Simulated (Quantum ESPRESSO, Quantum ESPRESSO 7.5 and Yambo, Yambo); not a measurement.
## InP (F-43m): Bethe-Salpeter spectra with Yambo

Wanted: excitons and ε₂ of InP (F-43m), with cost.

Calculated with Quantum ESPRESSO 7.5 and Yambo 5.3.0; PBE and many-body steps on it, plane waves.

The database entry behind the starting cell differs from later determinations by our own check (0.1 to 0.3 % short, probably kX units), so it need not match the best structure at ambient conditions.

**1. Starting point**

Symmetry: F-43m, No. 216, cubic system. Conventional cell: a = 5.861 Å, b = 5.861 Å, c = 5.861 Å, α = 90.00°, β = 90.00°, γ = 90.00°. In has 4 P at 2.54 Å nearest. Nearest to P lie 4 In at 2.54 Å. Farther neighbours are not listed.

As a file:

```cif
data_structure
_symmetry_space_group_name_H-M 'P 1'
_symmetry_Int_Tables_number 1
_cell_length_a 4.1444
_cell_length_b 4.1444
_cell_length_c 4.1444
_cell_angle_alpha 60.000
_cell_angle_beta 60.000
_cell_angle_gamma 60.000
_cell_volume 50.33
loop_
_atom_site_label
_atom_site_type_symbol
_atom_site_fract_x
_atom_site_fract_y
_atom_site_fract_z
_atom_site_occupancy
In1 In 0.00000 0.00000 0.00000 1
P2 P 0.25000 0.25000 0.25000 1
```

The cell and positions come from the Crystallography Open Database and are kept as given unless a step says otherwise.

**2. Empty states on the mesh, 4×4×4 mesh, 123 bands**

This step: Quantum ESPRESSO 7.5; DFT, PBE, plane waves, norm-conserving pseudopotentials.

The sums over transitions need many empty states on a uniform mesh; this step solves for them.

pw.in

```
&control
  calculation = 'nscf'
  prefix = 'x'
  outdir = 'o'
  pseudo_dir = 'pseudo'
/
&system
  ibrav = 0
  nat = 2
  ntyp = 2
  ecutwfc = 62.0
  nbnd = 123
  force_symmorphic = .true.
/
&electrons
  conv_thr = 1e-9
  electron_maxstep = 80
  diago_full_acc = .true.
  diago_thr_init = 5e-6
/
ATOMIC_SPECIES
  In 114.82 In.upf
  P 30.974 P.upf
CELL_PARAMETERS angstrom
  -0.0000000000 2.9305000000 2.9305000000
  2.9305000000 -0.0000000000 2.9305000000
  2.9305000000 2.9305000000 -0.0000000000
ATOMIC_POSITIONS crystal
  In 0.0000000000 0.0000000000 0.0000000000
  P 0.2500000000 0.2500000000 0.2500000000
K_POINTS automatic
  4 4 4 0 0 0
```

Run with:

```sh
$ OMP_NUM_THREADS=1 mpirun -n 8 pw.x -nk 4 -in pw.in > pw.out
```

Log:

```text
Program PWSCF v.7.5 starts

     This program is part of the open-source Quantum ESPRESSO suite
     for quantum simulation of materials; please cite
         "P. Giannozzi et al., J. Phys.:Condens. Matter 21 395502 (2009);
         "P. Giannozzi et al., J. Phys.:Condens. Matter 29 465901 (2017);
         "P. Giannozzi et al., J. Chem. Phys. 152 154105 (2020);
     in publications or presentations arising from this work. More details at

     Atomic positions and unit cell read from directory:
     o/x.save/

     Message from routine setup:
[...]
k =-0.3536-0.3536 0.3536 (  2788 PWs)   bands (ev):

[...]
65.9107  66.1330  66.1330  67.2685  68.0625  68.0625  70.5456  70.5456
     [... 4 further rows ...]
    91.7615  93.7668  93.9741  93.9741  94.4070  95.3006  95.3006  96.1031
    96.1031  97.1971  97.5431

          k = 0.3536 0.0000 0.0000 (  2826 PWs)   bands (ev):

     [... further k-points ...]

     highest occupied, lowest unoccupied level (ev):     7.1481    7.8575

     XML data file, pseudopotentials, collected wavefunctions

=------------------------------------------------------------------------------=
   JOB DONE.
=------------------------------------------------------------------------------=
```

Wall time 4.4 s (8 MPI ranks of Arm Neoverse V1, shared host); peak memory 0.47 GiB.

Numbers from this step:

- gap: 0.7094 eV
- k of the valence top: 0, 0, 0
- k of the conduction bottom: 0, 0, 0
- least direct gap: 0.7094 eV
- k points computed: 8
- lowest point of the top converged band, above the valence top: 89.4870 eV

On this mesh the gap is 0.709 eV.

The density comes from a self-consistent run that is not shown.

**3. Conversion and set-up**

This step: Yambo 5.3.0; conversion and set-up on PBE, plane waves, norm-conserving pseudopotentials.

The states are converted to the many-body program's format and the q mesh is built.

Run with:

```sh
$ (cd o/x.save; p2y > p2y.log; mv SAVE ../..); yambo > setup.log
```

Log:

```text
 Yambo, version 5.3.0

 [02] CORE Variables Setup
 =========================

  [02.01] Unit cells
  ==================

  Cell kind             :  FCC
  Atoms in the cell     :  In  P
  number of In atoms    :  1
  number of P  atoms    :  1

  List of atomic masses
  Mass of In    :  114.8200
  Mass of P     :  30.97400

  List of atomic coordinates    : [cc]
  In1       :  0.000000  0.000000  0.000000  order 1
  P1       :  2.768921  2.768921  2.768921  order 2

  Alat factors          :  5.537842  5.537842  5.537842 [a.u.]
  Direct lattice volume :  339.6658 [a.u.]
[...]
==========================================

 IBZ Q-points                                      :   8
 BZ  Q-points                                      :   64

 K/Q-points units:
 rlu = crystal or reduced units; cc = cartesian coordinates; iku = interal k-units

 Q [1]          [rlu]:  0.000000  0.000000  0.000000
 Q [2]          [rlu]:  0.54193E-16  0.26437E-16  0.25000
 Q [3]          [rlu]: -0.10839E-15 -0.52875E-16 -0.50000
[...]
Q [7]          [rlu]: -0.17475E-18 -0.50000     -0.50000
 Q [8]          [rlu]:  0.250000 -0.500000 -0.250000

  [03.01] X indexes
  =================

   [03.01.01] Sigma indexes
   ========================

 [06] Game Over & Game summary
```

**4. Screening and self-energy, 4×4×4 mesh, 123 bands, screening to 129.3 eV**

G0W0 replaces the xc potential by the self-energy, built once from these orbitals. Only a window of levels is corrected, while the sums run over the empty bands that the input names.

This step: G0W0 on PBE, plane waves, norm-conserving pseudopotentials.

gw1.in

```
HF_and_locXC
gw0
dyson
ppa
em1d
rim_cut
RandQpts= 1000000
RandGvec= 1 RL
EXXRLvcs= 62 Ry
VXCRLvcs= 248 Ry
Chimod= "HARTREE"
% BndsRnXp
 1 | 123 |
%
NGsBlkXp= 9.5 Ry
% LongDrXp
 1 | 1 | 1 |
%
% GbndRnge
 1 | 123 |
%
DysSolver= "n"
ExtendOut
PPAPntXp= 27.21138 eV
% QPkrange
 1 | 8 | 7 | 14 |
%
```

Run with:

```sh
$ OMP_NUM_THREADS=1 mpirun -n 8 yambo -F gw1.in -J gw1 -C gw1 > gw1.log
```

Log:

```text
 Yambo, version 5.3.0

 [02] CORE Variables Setup
 =========================

  [... cell, symmetries and grids as in the set-up ...]

  [02.05] Energies & Occupations
  ==============================

  [X] === General ===
  [X] Electronic Temperature                        :  0.000000  0.000000 [eV K]
  [X] Bosonic    Temperature                        :  0.000000  0.000000 [eV K]
  [X] Finite Temperature mode                       : no
  [X] El. density                                   :  0.35762E+24 [cm-3]
[...]
Sx RL components                                 :  2837

   QP @ state[ 1 ] K range                          :   1   8
   QP @ state[ 1 ] b range                          :   7  14
   GF energies kind                                 : Perdew, Burke & Ernzerhof(X)+Perdew, Burke & Ernzerhof(C)
   GF WF`s kind                                     : Perdew, Burke & Ernzerhof(X)+Perdew, Burke & Ernzerhof(C)
   Xs energies kind                                 : Perdew, Burke & Ernzerhof(X)+Perdew, Burke & Ernzerhof(C)
   Xs WF`s kind                                     : Perdew, Burke & Ernzerhof(X)+Perdew, Burke & Ernzerhof(C)

 [11] Game Over & Game summary
```

This step gave:

```
G0W0 gap on the mesh                         : 1.046 eV
starting gap on the mesh                     : 0.7094 eV
k of the valence top                         : 0, 0, 0
k of the conduction bottom                   : 0, 0, 0
least direct G0W0 gap on the computed points : 1.046 eV
```

The gap on the mesh goes from 0.71 eV to 1.05 eV, a correction of +0.34 eV.

The gap opens by 0.337 eV; the next steps shift the empty bands rigidly by 0.337 eV.

**5. Excitons**

Light makes an electron and a hole together. The Bethe-Salpeter equation adds their screened attraction and their exchange, in a window of bands around the gap.

This step: Bethe-Salpeter equation on PBE with a scissors shift, plane waves, norm-conserving pseudopotentials.

bse3.in

```
optics
bss
bse
em1s
dipoles
rim_cut
RandQpts= 1000000
RandGvec= 1 RL
Chimod= "HARTREE"
BSKmod= "SEX"
BSEmod= "resonant"
BSSmod= "d"
BSENGexx= 30 Ry
BSENGBlk= 6 Ry
% BSEQptR
 1 | 1 |
%
% BSEBands
 7 | 16 |
%
% BEnRange
 0 | 6 | eV
%
% BDmRange
 0.1 | 0.1 | eV
%
BEnSteps= 121
% BLongDir
 1 | 0 | 0 |
%
% BndsRnXs
 1 | 62 |
%
NGsBlkXs= 6 Ry
% LongDrXs
 1 | 1 | 1 |
%
% KfnQP_E
 0.337 | 1.0 | 1.0 |
%
WRbsWF
```

Run with:

```sh
$ OMP_NUM_THREADS=1 mpirun -n 8 yambo -F bse3.in -J bse3 -C bse3 > bse3.log
```

Log:

```text
 Yambo, version 5.3.0

 [02] CORE Variables Setup
 =========================

  [... cell, symmetries and grids as in the set-up ...]

  [02.05] Energies & Occupations
  ==============================

  [X] === General ===
  [X] Electronic Temperature                        :  0.000000  0.000000 [eV K]
  [X] Bosonic    Temperature                        :  0.000000  0.000000 [eV K]
  [X] Finite Temperature mode                       : no
  [X] El. density                                   :  0.35762E+24 [cm-3]
  [X] Fermi Level                                   :  7.148146 [eV]

  [X] === Gaps and Widths ===
  [X] Conduction Band Min                           :  0.709402 [eV]
  [X] Valence Band Max                              :  0.000000 [eV]
  [X] Filled Bands                                  :   9
  [X] Empty Bands                                   :   10  123
  [X] Direct Gap                                    :  0.709402 [eV]
  [X] Direct Gap localized at k                     :  1
  [X] Indirect Gap                                  :  0.709402 [eV]
  [X] Indirect Gap between kpts                     :  1  1
  [X] Last valence band width                       :  2.910621 [eV]
  [X] 1st conduction band width                     :  3.585710 [eV]

 [03] Transferred momenta grid and indexing
 ==========================================

 [BZ sampling] Q-grid is User defined and/or read from the database

 IBZ Q-points                                      :   8
 BZ  Q-points                                      :   64

 K/Q-points units:
 rlu = crystal or reduced units; cc = cartesian coordinates; iku = interal k-units

 Q [1]          [rlu]:  0.000000  0.000000  0.000000
 Q [2]          [rlu]:  0.54193E-16  0.26437E-16  0.25000
 Q [3]          [rlu]: -0.10839E-15 -0.52875E-16 -0.50000
 Q [4]          [rlu]:  0.87374E-19  0.25000      0.25000
 Q [5]          [rlu]:  0.23853E-16  0.25000      0.50000
 Q [6]          [rlu]:  0.44978E-16  0.25000     -0.25000
 Q [7]          [rlu]: -0.17475E-18 -0.50000     -0.50000
 Q [8]          [rlu]:  0.250000 -0.500000 -0.250000

  [03.01] X + BSE indexes
  =======================

   [03.01.01] Sigma indexes
   ========================

 [04] Coloumb potential Random Integration (RIM)
 ===============================================

  [04.01] RIM initialization
  ==========================

  * Diagonal components only detected *

  8 x (sBL volume)        :  0.091285 [a.u.]
  sBZ random points       :  1000000
  Points outside the sBZ  :   7999624
  RL volume               :  0.730277 [a.u.]
  Integrated volume       :  0.730312 [a.u.]

  [04.02] RIM integrals
  =====================

  Gamma point sphere radius             :  0.081674 [a.u.]
  Points outside the sphere             :   799635
  [Int_sBZ(q=0) 1/q^2]*(Vol_sBZ)^(-1/3) =:  7.763403
                                 should be <:  7.795600

  Summary of Coulomb integrals for non-metallic bands |Q|[au] RIM/Bare

  Q [1] 0.100000E-4 0.995870 * Q [2] 0.245646 1.064378
  Q [4] 0.283648 1.062979 * Q [6] 0.401138 1.025806
  Q [5] 0.470377 1.018843 * Q [3] 0.491292 1.016674
  Q [7] 0.567295 1.013309 * Q [8] 0.634256 1.010147

 [WARNING] [Xs] User bands 1-62 break level degeneracy

 [WARNING] [BS] User bands 7-16 break level degeneracy

 [05] External/Internal QP corrections
 =====================================

 [QP_apply] Action to be applied: USER defined scissor

  [05.01]  QP corrections report
  ==============================

  [K+QP] === General ===
  [K+QP] Electronic Temperature                     :  0.000000  0.000000 [eV K]
  [K+QP] Bosonic    Temperature                     :  0.000000  0.000000 [eV K]
  [K+QP] Finite Temperature mode                    : no
  [K+QP] El. density                                :  0.35762E+24 [cm-3]
  [K+QP] Fermi Level                                :  0.000000 [eV]

  [K+QP] === Gaps and Widths ===
  [K+QP] Conduction Band Min                        :  1.046402 [eV]
  [K+QP] Valence Band Max                           :  0.000000 [eV]
  [K+QP] Filled Bands                               :   9
  [K+QP] Empty Bands                                :   10  123
  [K+QP] Direct Gap                                 :  1.046402 [eV]
  [K+QP] Direct Gap localized at k                  :  1
  [K+QP] Indirect Gap                               :  1.046402 [eV]
  [K+QP] Indirect Gap between kpts                  :  1  1
  [K+QP] Last valence band width                    :  2.910621 [eV]
  [K+QP] 1st conduction band width                  :  3.585710 [eV]

  [coarse-grid] Minimum Bare Gap        [ev]:  0.709402
  [coarse-grid] Minimum Gap Correction  [ev]:  0.337000

  Eqp @ K [1]
   -14.247      -14.247      -14.247      -14.099      -14.099      -11.519     -0.44160E-09 -0.28339E-09
   0.000000  1.046402  4.425216  4.425216  4.425216  8.923203  9.749313  9.749313
   11.57361  11.57361  11.57361  14.26533  22.00671  22.00671  22.00671  24.45871
  Eqp @ K [2]
  -14.30795 -14.22435 -14.22435 -14.09607 -14.09607 -10.84427  -3.44456  -0.55680
  -0.556798  2.131177  5.124980  5.124980  5.669596  8.915497  8.915497  9.500671
   12.72009  14.92334  14.92334  17.06769  17.51235  17.51235  18.45721  23.68881
  Eqp @ K [3]
[...]
Eqp @ K [4]
[...]
Eqp @ K [5]
[...]
[... 2 further k-points ...]
  Eqp @ K [8]
  -14.39566 -14.18774 -14.15263 -14.11840 -14.08362  -9.06933  -5.60234  -2.95392
   -2.91062   4.63211   4.71898   5.90883   6.54690  10.51830  11.59579  12.40666
   12.41750  14.85128  17.06854  17.71901  17.81966  17.95019  18.90495  19.38244

 [06] Dipoles
 ============

  [06.01] Setup: observables and procedures
  =========================================

  [WARNING] [r,Vnl^pseudo] included in position and velocity dipoles.

  [WARNING] In case H contains other non local terms, these are neglected

 [07] Static Dielectric Matrix
 =============================

 [SLK-Inversion]  Pools        :  2
 [SLK-Inversion]  BLACS grid   :  2  2

 [WR./bse3//ndb.em1s]------------------------------------------------------------
  Brillouin Zone Q/K grids (IBZ/BZ)                :    8   64    8   64
  RL vectors                                       :   3479 [WF]
  Coulomb cutoff potential                         : none
  Electronic Temperature                           :  0.000000 [K]
  Bosonic    Temperature                           :  0.000000 [K]
  Static diel. fun.  energies                      : Perdew, Burke & Ernzerhof(X)+Perdew, Burke & Ernzerhof(C)
  wavefunctions                                    : Perdew, Burke & Ernzerhof(X)+Perdew, Burke & Ernzerhof(C)
  Global Gauge                                     : length
  X matrix size                                    :   89
  X band range                                     :    1   62
  X e/h energy range                               : -1.000000 -1.000000 [eV]
  X Time ordering                                  : T
  X Hxc Kernel                                     : HARTREE
  X Drude frequency                                :  0.000000  0.000000
  X poles                                          :  100.0000 [o/o]
  RL vectors in the sum                            :   3479
  [r,Vnl] included                                 : yes
  Field direction                                  :  0.577350E-5  0.577350E-5  0.577350E-5
  BZ energy Double Grid                            : no
  BZ energy DbGd points                            : 0
  BZ Q point size factor                           : -1.000000
  X Optical Averaged directions                    : none

 [08] Bethe Salpeter Equation driver
 ===================================

  [08.01] Bethe Salpeter Equation @q1
  ===================================

   [08.01.01] Transition pre-analysis @q1
   ======================================

   [08.01.02] Transition Groups build-up @q1
   =========================================

   [BSK] Transition groups (total):   32
   [BSK] Size (resonant):  1344
   [BSK]         (total):  1344
   [BSK] N. of matrices :  1

   [08.01.03] Loading Dipoles @q1
   ==============================

   [08.01.04] Independent Particles properties @q1
   ===============================================

   ==========================================================

   [BSE] Exchange components :   965
   [BSE] Correlation components :    89   387

    [08.01.05.01] Screened interaction header I/O
    =============================================

    [08.01.05.02] Main kernel loop
    ==============================

    [08.01.05.03] Wave-Function Phases
    ==================================

    [BSE] WF phases found       :  53.02083 [o/o]

   [08.01.06] BSE solver(s) @q1
   ============================

   [SLK-Digonalization]  Pools        :  2
   [SLK-Digonalization]  BLACS grid   :  2  2

   [08.01.07] Diago Solver @q1
   ===========================

 [11] Game Over & Game summary
```

This step gave:

```
transitions in the window                                      : 1344
direct gap of the transition levels                            : 1.046 eV
lowest state                                                   : 0.9985 eV
first strong exciton (over a fiftieth of the strongest listed) : 0.9985 eV
binding of the lowest state below the direct gap               : 0.04789 eV
Coulomb term of one mesh cell                                  : 0.06835 eV
```

The binding is 0.70 times the screened Coulomb term of one mesh cell (0.07 eV), so it is not shown settled.

The lowest state lies at 0.999 eV, 0.048 eV under the direct gap.

Lines within 3 meV are set at the lowest of them, and the highest group, which the list may cut short, is left out. Exciton lines, with heights relative to the strongest:

| position (eV) | lines merged | strength, relative |
| --- | --- | --- |
| 0.999 | 3 | 100 |
| 2.552 | 3 | 83 |
| 2.601 | 3 | 0.0 |
| 2.625 | 2 | 0.0 |
| 2.654 | 8 | 0.0 |

Field along x; broadening 0.1 eV; transition window only. Limits: finite bands, cutoff and mesh; exchange with frozen shells missing; mesh may overstate the screening; no spin-orbit coupling; coarse k mesh; exciton not shown settled in the k mesh. ε₂ against photon energy; read off at these points:

| photon energy (eV) | BSE | no electron-hole interaction |
| --- | --- | --- |
| 0.00 | 1.37 | 1.10 |
| 0.15 | 1.83 | 1.44 |
| 0.30 | 2.60 | 2.00 |
| 0.50 | 4.80 | 3.52 |
| 0.65 | 9.16 | 6.31 |
| 0.80 | 23.7 | 14.5 |
| 0.95 | 93.8 | 52.4 |
| 1.00 | 117 | 83.0 |
| 1.15 | 36.3 | 48.9 |
| 1.30 | 12.4 | 14.1 |
| 1.45 | 6.42 | 6.50 |
| 1.60 | 4.38 | 4.03 |
| 1.80 | 3.70 | 2.95 |
| 1.95 | 4.14 | 2.89 |
| 2.10 | 5.80 | 3.37 |
| 2.25 | 10.7 | 4.82 |
| 2.45 | 48.6 | 11.9 |
| 2.55 | 98.5 | 25.2 |
| 2.60 | 81.2 | 40.0 |
| 2.75 | 26.2 | 66.5 |
| 2.90 | 10.6 | 26.9 |
| 3.10 | 4.61 | 7.20 |
| 3.25 | 3.35 | 4.24 |
| 3.40 | 2.94 | 3.18 |
| 3.55 | 3.09 | 2.88 |
| 3.75 | 4.53 | 3.34 |
| 3.90 | 8.32 | 4.75 |
| 4.05 | 24.0 | 9.15 |
| 4.20 | 57.3 | 26.8 |
| 4.40 | 25.7 | 47.6 |
| 4.55 | 23.4 | 42.0 |
| 4.70 | 9.66 | 38.4 |
| 4.85 | 6.04 | 20.4 |
| 5.05 | 2.85 | 8.22 |
| 5.20 | 2.22 | 4.51 |
| 5.35 | 2.48 | 4.03 |
| 5.50 | 4.79 | 6.64 |
| 5.65 | 12.8 | 18.0 |
| 5.70 | 12.1 | 18.4 |
| 5.85 | 4.30 | 6.65 |
| 6.00 | 4.45 | 6.49 |

The program warns that the window of bands cuts a degenerate level, which breaks the symmetry of states and spectrum.

(Part 1 of 3 ends here.)

[Paths, hosts, dates, memory and timing lines, banners, echoed tables and standing remarks are left out of the program output.]

[Logs are printed without paths, hosts, clocks, repeated set-up lines and the standing remarks that a program may print on its own settings, such as how far it seeks lower states.]

[Runs of the session that timed out or met a known fault of the program may be left out.]

[Hosts, paths, dates, database ids (printed as entryN), source tags and the programs' standing remarks are cut or masked in the printed files.]
